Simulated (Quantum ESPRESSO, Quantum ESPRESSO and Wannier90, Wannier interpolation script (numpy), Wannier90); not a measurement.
# NbN: intrinsic spin Hall effect

Aim: the intrinsic spin Hall conductivity of NbN and its change with filling.

Calculated with Quantum ESPRESSO and Wannier90; PBE, plane waves, spinors with spin–orbit coupling; Wannier interpolation.

### Step 1. Starting point

It takes space group Fm-3m (No. 225, cubic). Conventional cell: a = 4.389 Å, b = 4.389 Å, c = 4.389 Å, α = 90.00°, β = 90.00°, γ = 90.00°. Nb has 6 N at 2.19 Å nearest. Nearest to N lie 6 Nb at 2.19 Å. Farther neighbours and most contacts between anions are not listed.

The cell is taken from the Crystallography Open Database. 

### Step 2. SCF on spinors

A spin Hall current needs spin–orbit coupling here, so the states are spinors from the start. The run fixes the density and the energy scale for the windows of the Wannier step.

File scf.in:

```
&control
  calculation = 'scf', prefix = 'w', outdir = './tmp', pseudo_dir = './pseudo'
/
&system
  ibrav = 0, nat = 2, ntyp = 2
  ecutwfc = 71
  occupations = 'smearing', smearing = 'fd', degauss = 0.003675
  nbnd = 31
  noncolin = .true., lspinorb = .true.
/
&electrons
  conv_thr = 1e-09, mixing_beta = 0.4, mixing_mode = 'plain', electron_maxstep = 100
/
CELL_PARAMETERS angstrom
 0.00000000 2.19450000 2.19450000
 2.19450000 0.00000000 2.19450000
 2.19450000 2.19450000 0.00000000
ATOMIC_SPECIES
 Nb 1.0 Nb.upf
 N 1.0 N.upf
ATOMIC_POSITIONS crystal
 Nb 0.50000000 0.50000000 0.50000000
 N 0.00000000 0.00000000 0.00000000
K_POINTS automatic
 8 8 8 0 0 0
```

On the command line:

```console
$ OMP_NUM_THREADS=1 mpirun -n 4 pw.x -nk 4 -in scf.in > scf.out
```

Output:

```text
[excerpt: banner, timings and solver notes left out]
Program PWSCF v.7.5 starts
     bravais-lattice index     =            0
     lattice parameter (alat)  =       5.8647  a.u.
     unit-cell volume          =     142.6374 (a.u.)^3
     number of atoms/cell      =            2
     number of atomic types    =            2
     number of electrons       =        18.00
     number of Kohn-Sham states=           31
     kinetic-energy cutoff     =      71.0000  Ry
     charge density cutoff     =     284.0000  Ry
     scf convergence threshold =      1.0E-09
     mixing beta               =       0.4000
     number of iterations used =            8  plain     mixing
     Exchange-correlation= PBE
                           (   1   4   3   4   0   0   0)
     Non magnetic calculation with spin-orbit
     celldm(1)=   5.864749  celldm(2)=   0.000000  celldm(3)=   0.000000
     celldm(4)=   0.000000  celldm(5)=   0.000000  celldm(6)=   0.000000
     crystal axes: (cart. coord. in units of alat)
               a(1) = (   0.000000   0.707107   0.707107 )
               a(2) = (   0.707107   0.000000   0.707107 )
               a(3) = (   0.707107   0.707107   0.000000 )
     reciprocal axes: (cart. coord. in units 2 pi/alat)
               b(1) = ( -0.707107  0.707107  0.707107 )
               b(2) = (  0.707107 -0.707107  0.707107 )
               b(3) = (  0.707107  0.707107 -0.707107 )
     PseudoPot. # 1 for Nb read from file:
     ./pseudo/Nb.upf
     Pseudo is Norm-conserving + core correction, Zval = 13.0
     Generated using ONCVPSP code by D. R. Hamann
     PseudoPot. # 2 for N  read from file:
     ./pseudo/N.upf
     Pseudo is Norm-conserving + core correction, Zval =  5.0
     Generated using ONCVPSP code by D. R. Hamann
     atomic species   valence    mass     pseudopotential
     Nb               13.00     1.00000     Nb( 1.00)
     N                 5.00     1.00000     N ( 1.00)
     48 Sym. Ops., with inversion, found
   Cartesian axes
     site n.     atom                  positions (alat units)
         1        Nb     tau(   1) = (   0.7071068   0.7071068   0.7071068  )
         2        N      tau(   2) = (   0.0000000   0.0000000   0.0000000  )
     number of k points=    29  Fermi-Dirac smearing, width (Ry)=  0.0037
                       cart. coord. in units 2pi/alat
        k(    1) = (   0.0000000   0.0000000   0.0000000), wk =   0.0019531
        k(    2) = (   0.0883883   0.0883883  -0.0883883), wk =   0.0156250
[... cut ...]
    18.4131  18.4131  22.8459  22.8459  23.3701  23.3701  23.5899  23.5899
    25.6997  25.6997  29.8917  29.8917  32.7257  32.7257  34.7898
          k =-0.0884-0.4419 0.6187 (  1443 PWs)   bands (ev):
   -35.3257 -35.3257 -13.1159 -13.1159 -11.1881 -11.1881 -10.9057 -10.9057
     4.6303   4.6303  13.9035  13.9035  14.7298  14.7298  14.9600  14.9600
    19.5875  19.5875  22.0116  22.0116  23.4754  23.4754  24.6504  24.6504
    25.7342  25.7342  31.0112  31.0112  32.4597  32.4597  33.8090
          k = 0.0000-0.3536 0.5303 (  1447 PWs)   bands (ev):
   -35.3324 -35.3324 -13.1048 -13.1048 -11.1914 -11.1914 -10.8687 -10.8687
     4.8545   4.8545  13.3555  13.3555  14.5301  14.5301  14.8041  14.8041
    20.8683  20.8683  21.1695  21.1695  23.1669  23.1669  24.4282  24.4282
    26.6011  26.6011  31.1768  31.1768  32.6335  32.6335  32.9007
          k =-0.7071 0.1768-0.0000 (  1436 PWs)   bands (ev):
   -35.3192 -35.3192 -13.1285 -13.1285 -11.1947 -11.1947 -10.9169 -10.9169
     4.2324   4.2324  14.9333  14.9333  15.1487  15.1487  15.3433  15.3433
    18.3495  18.3495  22.8764  22.8764  23.6167  23.6167  23.7664  23.7664
    25.2073  25.2073  30.9205  30.9205  31.2867  31.2867  35.4162
          k =-0.7071 0.3536 0.0000 (  1448 PWs)   bands (ev):
   -35.3190 -35.3190 -13.1223 -13.1223 -11.1568 -11.1568 -10.9883 -10.9883
     4.5791   4.5791  14.1523  14.1523  14.7426  14.7426  14.9083  14.9083
    20.7371  20.7371  20.7788  20.7788  23.6727  23.6727  24.3588  24.3588
    25.4749  25.4749  32.6894  32.6894  32.7141  32.7141  32.8338
     the Fermi energy is    20.9027 ev
!    total energy              =    -145.45901195 Ry
     estimated scf accuracy    <          1.6E-10 Ry
     smearing contrib. (-TS)   =      -0.00085311 Ry
     internal energy E=F+TS    =    -145.45815884 Ry
     The total energy is F=E-TS. E is the sum of the following terms:
     one-electron contribution =      -3.82486518 Ry
     hartree contribution      =      15.08025788 Ry
     xc contribution           =     -32.39144789 Ry
     ewald contribution        =    -124.32210365 Ry
     convergence has been achieved in  10 iterations
     XML data file, charge density, pseudopotentials, collected wavefunctions
     Called by init_run:
     Called by electrons:
     Called by c_bands:
     Called by *egterg:
     Called by h_psi:
                                        0.00s GPU  (     285 calls)
     General routines
     Parallel routines
=------------------------------------------------------------------------------=
   JOB DONE.
=------------------------------------------------------------------------------=
=------------------------------------------------------------------------------=
   JOB DONE.
=------------------------------------------------------------------------------=
```

It took 9.4 s on 4 MPI ranks of Arm Neoverse V1, shared host; 37 s of CPU time.

This step gave:

```
Fermi energy : 20.90 eV
```

The run, held to time reversal, converged; its Fermi energy lies at 20.90 eV on this program's zero.

### Step 3. States along a path

A path that lies mostly off the mesh serves as the test of the interpolation.

File bands.in:

```
&control
  calculation = 'bands', prefix = 'w', outdir = './tmp', pseudo_dir = './pseudo', verbosity = 'low'
/
&system
  ibrav = 0, nat = 2, ntyp = 2
  ecutwfc = 71
  occupations = 'smearing', smearing = 'fd', degauss = 0.003675
  nbnd = 31
  noncolin = .true., lspinorb = .true.
/
&electrons
  conv_thr = 1e-09, mixing_beta = 0.4, mixing_mode = 'plain', electron_maxstep = 100, diago_full_acc = .true.
/
CELL_PARAMETERS angstrom
 0.00000000 2.19450000 2.19450000
 2.19450000 0.00000000 2.19450000
 2.19450000 2.19450000 0.00000000
ATOMIC_SPECIES
 Nb 1.0 Nb.upf
 N 1.0 N.upf
ATOMIC_POSITIONS crystal
 Nb 0.50000000 0.50000000 0.50000000
 N 0.00000000 0.00000000 0.00000000
K_POINTS crystal_b
6
 0.00000000 0.00000000 0.00000000 10
 0.50000000 0.00000000 0.50000000 10
 0.62500000 0.25000000 0.62500000 10
 0.37500000 0.37500000 0.75000000 10
 0.00000000 0.00000000 0.00000000 10
 0.50000000 0.50000000 0.50000000 10
```

On the command line:

```console
$ OMP_NUM_THREADS=1 mpirun -n 4 pw.x -nk 4 -in bands.in > bands.out
```

Output:

```text
[excerpt: banner, timings and solver notes left out]
[banner, memory and clock lines left out]
     bravais-lattice index     =            0
     lattice parameter (alat)  =       5.8647  a.u.
     unit-cell volume          =     142.6374 (a.u.)^3
     number of atoms/cell      =            2
     number of atomic types    =            2
     number of electrons       =        18.00
     number of Kohn-Sham states=           31
     kinetic-energy cutoff     =      71.0000  Ry
     charge density cutoff     =     284.0000  Ry
     Exchange-correlation= PBE
[...]
22.2166  22.2166  22.2347  22.2347  22.5899  22.5899  25.7052  25.7052
    27.4964  27.4964  27.5015  27.5015  33.5862  33.5862  33.7888
          k = 0.3536 0.3536 0.3536 (  1458 PWs)   bands (ev):
   -35.3643 -35.3643 -13.1147 -13.1147 -11.1917 -11.1917 -10.5952 -10.5952
     5.7960   5.7960  11.6951  11.6951  13.7519  13.7519  13.7709  13.7709
    22.3356  22.3356  22.3592  22.3592  22.8633  22.8633  25.4257  25.4257
    27.6764  27.6764  27.6807  27.6807  33.3205  33.3205  33.5240
     XML data file, pseudopotentials, collected wavefunctions
                                        0.00s GPU  (     585 calls)
                                        0.00s GPU  (     585 calls)
```

Elapsed: 11 s, on 4 MPI ranks.

### Step 4. Non-self-consistent run

This interface needs every point of a uniform mesh, without symmetry, and many empty states for the outer window.

File nscf.in:

```
&control
  calculation = 'nscf', prefix = 'w', outdir = './tmp', pseudo_dir = './pseudo', verbosity = 'low'
/
&system
  ibrav = 0, nat = 2, ntyp = 2
  ecutwfc = 71
  occupations = 'smearing', smearing = 'fd', degauss = 0.003675
  nbnd = 40
  noncolin = .true., lspinorb = .true.
  nosym = .true., noinv = .true.
/
&electrons
  conv_thr = 1e-09, mixing_beta = 0.4, mixing_mode = 'plain', electron_maxstep = 100, diago_full_acc = .true.
/
CELL_PARAMETERS angstrom
 0.00000000 2.19450000 2.19450000
 2.19450000 0.00000000 2.19450000
 2.19450000 2.19450000 0.00000000
ATOMIC_SPECIES
 Nb 1.0 Nb.upf
 N 1.0 N.upf
ATOMIC_POSITIONS crystal
 Nb 0.50000000 0.50000000 0.50000000
 N 0.00000000 0.00000000 0.00000000
K_POINTS crystal
125
 0.0000000000 0.0000000000 0.0000000000 0.00800000
 0.0000000000 0.0000000000 0.2000000000 0.00800000
 0.0000000000 0.0000000000 0.4000000000 0.00800000
 ... (the rest of the uniform mesh)
```

On the command line:

```console
$ OMP_NUM_THREADS=1 mpirun -n 4 pw.x -nk 4 -in nscf.in > nscf.out
```

Output:

```text
[excerpt: banner, timings and solver notes left out]
[banner, memory and clock lines left out]
     bravais-lattice index     =            0
     lattice parameter (alat)  =       5.8647  a.u.
     unit-cell volume          =     142.6374 (a.u.)^3
     number of atoms/cell      =            2
     number of atomic types    =            2
     number of electrons       =        18.00
     number of Kohn-Sham states=           40
     kinetic-energy cutoff     =      71.0000  Ry
     charge density cutoff     =     284.0000  Ry
[...]
Dense  grid:    11575 G-vectors     FFT dimensions: (  32,  32,  32)
     The potential is recalculated from file :
     ./tmp/w.save/charge-density
     Starting wfcs are   28 randomized atomic wfcs +   12 random wfcs
     Band Structure Calculation
     End of band structure calculation
     Number of k-points >= 100: set verbosity='high' to print the bands.
     the Fermi energy is    21.0426 ev
     (compare with:    20.9027 eV, computed in scf)
     XML data file, pseudopotentials, collected wavefunctions
                                        0.00s GPU  (    1382 calls)
                                        0.00s GPU  (    1382 calls)
```

It took 35 s on 4 MPI ranks; 2.4 min of CPU time.

### Step 5. The interface to Wannier90

Overlaps between neighbouring points give spreads and the position operator; the spin matrices serve the spin current.

File pw2wan.in:

```
&inputpp
  outdir = './tmp', prefix = 'w', seedname = 'w'
  write_mmn = .true., write_amn = .true., write_spn = .true., spn_formatted = .true.
/
```

On the command line:

```console
$ OMP_NUM_THREADS=1 mpirun -n 4 pw2wannier90.x -in pw2wan.in > pw2wannier90.out
```

Output:

```text
[excerpt: banner, timings and solver notes left out]
[banner, memory and clock lines left out]
     Reading nscf_save data
     ./tmp/w.save/
     IMPORTANT: XC functional enforced from input :
     Exchange-correlation= PBE
                           (   1   4   3   4   0   0   0)
     Any further DFT definition will be discarded
     Please, verify this is what you really want
     Reading collected, re-writing distributed wavefunctions
      Spin CASE ( non-collinear )
  Wannier mode is: standalone
  -----------------
  *** Reading nnkp
  -----------------
[...]
0.707107    0.707107    0.707107  2  1  1    1.000000
[... cut ...]
  *** Compute  A projections
  Number of local k points =      125
  AMN calculated
  ---------------
  *** Compute  M
  ---------------
  Number of local k points =      125
  MMN calculated
  ------------------
  *** Compute  Spin
  ------------------
  Number of local k points =      125
  SPIN calculated
  *** Orbital terms are not computed
  *** SHC terms are not computed
  ----------------
  *** Write bands
  ----------------
  *** Plot info is not printed
  *** Parity info is not printed
  ------------
  *** Stop pp
  ------------
     Internal routines:
     Internal routines:
```

Elapsed: 17 s, on 4 MPI ranks.

### Step 6. Wannier90

The subspace is chosen for smoothness across the zone with the frozen states kept; with no localisation steps the functions are the projections of the trial orbitals on that subspace.

File w.win:

```
num_wann = 20
num_bands = 32
exclude_bands = 1-8
dis_win_max = 44.71
dis_froz_max = 23.9
dis_num_iter = 100
dis_conv_tol = 1e-7
dis_mix_ratio = 0.8
num_iter = 0
conv_tol = 1e-6
conv_window = 4
num_print_cycles = 50
guiding_centres = true
spinors = true
spn_formatted = true
write_u_matrices = true
begin projections
f=0.500000,0.500000,0.500000:s;d
f=0.000000,0.000000,0.000000:s;p
end projections
begin unit_cell_cart
ang
 0.00000000 2.19450000 2.19450000
 2.19450000 0.00000000 2.19450000
 2.19450000 2.19450000 0.00000000
end unit_cell_cart
begin atoms_frac
Nb 0.50000000 0.50000000 0.50000000
N 0.00000000 0.00000000 0.00000000
end atoms_frac
mp_grid = 5 5 5
begin kpoints
 0.0000000000 0.0000000000 0.0000000000
 0.0000000000 0.0000000000 0.2000000000
 0.0000000000 0.0000000000 0.4000000000
 ... (the rest of the uniform mesh)
end kpoints
```

On the command line:

```console
$ OMP_NUM_THREADS=1 mpirun -n 4 wannier90.x w > wannier90.out
```

Output:

```text
[excerpt: banners, tables of k-points and intermediate centres left out]
                                    SYSTEM
                                    ------
                              Lattice Vectors (Ang)
                    a_1     0.000000   2.194500   2.194500
                    a_2     2.194500   0.000000   2.194500
                    a_3     2.194500   2.194500   0.000000
                   Unit Cell Volume:      21.13668  (Ang^3)
                        Reciprocal-Space Vectors (Ang^-1)
                    b_1    -1.431576   1.431576   1.431576
                    b_2     1.431576  -1.431576   1.431576
                    b_3     1.431576   1.431576  -1.431576
 *----------------------------------------------------------------------------*
 |   Site       Fractional Coordinate          Cartesian Coordinate (Ang)     |
 +----------------------------------------------------------------------------+
 | nb   1   0.50000   0.50000   0.50000   |    2.19450   2.19450   2.19450    |
 | n    1   0.00000   0.00000   0.00000   |    0.00000   0.00000   0.00000    |
 *----------------------------------------------------------------------------*
                                ------------
                                K-POINT GRID
                                ------------
             Grid size =  5 x  5 x  5      Total points =  125
 *---------------------------------- MAIN ------------------------------------*
 |  Number of Wannier Functions               :                20             |
 |  Number of Objective Wannier Functions     :                20             |
 |  Number of input Bloch states              :                32             |
[... cut ...]
[... further iterations ...]
             <<<      Delta < 1.000E-07  over  3 iterations     >>>
             <<< Disentanglement convergence criteria satisfied >>>
        Final Omega_I    19.87390650 (Ang^2)
 +----------------------------------------------------------------------------+
 Writing checkpoint file w.chk... done
 *------------------------------- WANNIERISE ---------------------------------*
[... further iterations ...]
 | Iter  Delta Spread     RMS Gradient      Spread (Ang^2)  |<-- CONV
 +--------------------------------------------------------------------+<-- CONV
 Initial State
      0     0.234E+02     0.0000000000       23.3582785237  <-- CONV
 Final State
  WF centre and spread    1  (  2.194500,  2.194500,  2.194500 )     2.62980010
  WF centre and spread    2  (  2.194500,  2.194500,  2.194500 )     2.62980010
  WF centre and spread    3  (  2.194500,  2.194500,  2.194500 )     0.92926834
  WF centre and spread    4  (  2.194500,  2.194500,  2.194500 )     0.92926834
  WF centre and spread    5  (  2.194500,  2.194500,  2.194500 )     1.36444599
  WF centre and spread    6  (  2.194500,  2.194500,  2.194500 )     1.36444599
  WF centre and spread    7  (  2.194500,  2.194500,  2.194500 )     1.36444599
  WF centre and spread    8  (  2.194500,  2.194500,  2.194500 )     1.36444599
  WF centre and spread    9  (  2.194500,  2.194500,  2.194500 )     0.92926858
  WF centre and spread   10  (  2.194500,  2.194500,  2.194500 )     0.92926858
  WF centre and spread   11  (  2.194500,  2.194500,  2.194500 )     1.36444748
  WF centre and spread   12  (  2.194500,  2.194500,  2.194500 )     1.36444748
  WF centre and spread   13  ( -0.000000,  0.000000,  0.000000 )     0.74063596
  WF centre and spread   14  ( -0.000000,  0.000000, -0.000000 )     0.74063596
  WF centre and spread   15  (  0.000000, -0.000000,  0.000000 )     0.78560887
  WF centre and spread   16  (  0.000000, -0.000000, -0.000000 )     0.78560887
  WF centre and spread   17  ( -0.000000, -0.000000, -0.000000 )     0.78560898
  WF centre and spread   18  ( -0.000000, -0.000000,  0.000000 )     0.78560898
  WF centre and spread   19  (  0.000000,  0.000000, -0.000000 )     0.78560898
  WF centre and spread   20  (  0.000000,  0.000000,  0.000000 )     0.78560898
  Sum of centres and spreads ( 26.334000, 26.334000, 26.334000 )    23.35827852
         Spreads (Ang^2)       Omega I      =    19.873906505
        ================       Omega D      =     0.000073551
                               Omega OD     =     3.484298468
    Final Spread (Ang^2)       Omega Total  =    23.358278524
 Writing checkpoint file w.chk... done
 *---------------------------------------------------------------------------*
 |                               PLOTTING                                    |
 *---------------------------------------------------------------------------*
 All done: wannier90 exiting
```

This step gave:

* gauge-invariant spread: 19.87 Å²
* diagonal spread: 7.36e-5 Å²
* off-diagonal spread: 3.484 Å²
* total spread: 23.36 Å²

(Continued in part 2 of 2.)

[Logs and program files are shortened in this print: banners, set-up blocks, solver, clock and traceback lines can be left out without a mark of their own.]

[Logs are printed without paths, hosts, clocks, repeated set-up lines and the standing remarks that a program may print on its own settings, such as how far it seeks lower states.]

[Hosts, paths, dates, database ids (printed as entryN), source tags and the programs' standing remarks are cut or masked in the printed files.]

[Where a cell is said to come from a database of computed structures, the database is the Materials Project.]

[Lattice constants of own cells that a recipe calls measured were typed without a cited source.]
